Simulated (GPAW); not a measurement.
Records of electronic-structure calculations.

### Cu K-edge XANES of Cu2GeS3 (Cc)

It takes space group Cc (No. 9, monoclinic). Conventional cell: a = 6.418 Å, b = 11.203 Å, c = 6.440 Å, α = 90.00°, β = 109.07°, γ = 90.00°. Ge has 4 S at 2.21 to 2.35 Å nearest. Nearest to Cu lie 4 S at 2.27 to 2.30 Å. Nearest to Cu lie 4 S at 2.28 to 2.31 Å. Nearest to S lie 2 Cu at 2.30 to 2.31 Å and 2 Ge at 2.32 to 2.35 Å. Nearest to S lie 1 Ge at 2.21 Å and 3 Cu at 2.27 to 2.28 Å. Nearest to S lie 1 Ge at 2.21 Å and 3 Cu at 2.27 to 2.28 Å. Farther neighbours and most contacts between anions are not listed.

```xyz
12
Lattice="3.2089 -5.6015 0.0000 3.2089 5.6015 0.0000 -2.1043 0.0000 6.0862" Properties=species:S:1:pos:R:3 pbc="T T T"
Ge    3.2847   -0.9795    2.3079
Ge    2.2326    0.9795    5.3510
Cu    3.2267    2.7789    2.1925
Cu   -0.0158    0.9522    2.1912
Cu    2.1745   -2.7789    5.2356
Cu   -1.0680   -0.9522    5.2343
S     2.1427    0.9216    3.0038
S     1.0906   -0.9216    6.0470
S     1.1381   -4.6556    5.9936
S     2.1903    4.6556    2.9504
S     1.1149    2.7686    6.0084
S     2.1671   -2.7686    2.9653
```

```yaml
method: X-ray absorption from dipole matrix elements to empty bands, plane-wave PAW LDA (and 1 further level or step)
program: GPAW 26.7.0
settings_of_one_run: absorber element Cu, edge K, core hole XCH, cutoff 430 eV, 3×3×3 k-mesh, smearing width 0.1 eV, charge keyword -1 e, hole distance 6.418 Å, k mesh spectrum 3×3×3, empty bands 133, core width tabulated 1.55 eV
cost: 6 runs, 5.9 min in all on 4 MPI ranks of Arm Neoverse V2, shared host (the runs of this entry)
notes: 1 further run of this session is left out of this account as redundant. The script folds with a Gaussian, whereas the core hole’s own line is a Lorentzian, so the onset is too steep and the first peak too high. The unit cell’s mesh shows no gap over 0.35 eV. That is right for a metallic compound; for a small-gap or correlated insulator it would be the fault of the functional or of the assumed magnetic order, and the hole would be screened too well. The holes are only 6.4 Å apart, so the shape is probably not converged with cell size; no larger cell was run here. The mesh is coarse (0.39 Å⁻¹ between points), so small maxima may be mesh ripples. The structure is a computed Materials Project entry and may be a hypothetical form.
absorber_and_edge: Cu K, atom 3 of the ground-state input (counted from 1)
surroundings: 2 S at 2.27 Å, 1 S at 2.28 Å and 1 S at 2.30 Å (tetrahedral, site symmetry 1)
highest_intensity_below_24_ev: 5.0 eV above the zero, height 1.49
photon_energy_of_the_zero_with_the_added_terms: 8961.9 eV (raw 8991.7 eV; LDA puts this hole about 18 eV below PBE, itself good to a few eV)
```

The Cu K edge of atom 3, with 2 S at 2.27 Å, 1 S at 2.28 Å and 1 S at 2.30 Å (tetrahedral, site symmetry 1), has its highest intensity of the first 24 eV at 5.0 eV above the zero, near 8967 eV in photon energy (LDA puts this hole about 18 eV below PBE, itself good to a few eV), 1.5 times the mean level of the first 20 eV (Gaussian full width 1.55 eV up to 4 eV, rising linearly to 3.5 eV at 25 eV). The Cu K spectra of the 2 sites differ in shape by up to 2 % r.m.s. after the best shift, and their zeros spread over 0.01 eV.

[Logs are printed without paths, hosts, clocks, repeated set-up lines and the standing remarks that a program may print on its own settings, such as how far it seeks lower states.]

[Hosts, paths, dates, database ids (printed as entryN), source tags and the programs' standing remarks are cut or masked in the printed files.]

[Lists of maxima count a maximum above −3 eV only where it reaches 4 % of the highest in the window and stands out from its surroundings by 2 % of it (1.5 % where it reaches 55 %); shoulders and weaker maxima are passed over, and of the rest the first, up to two pre-edge ones and the few strongest are named.]
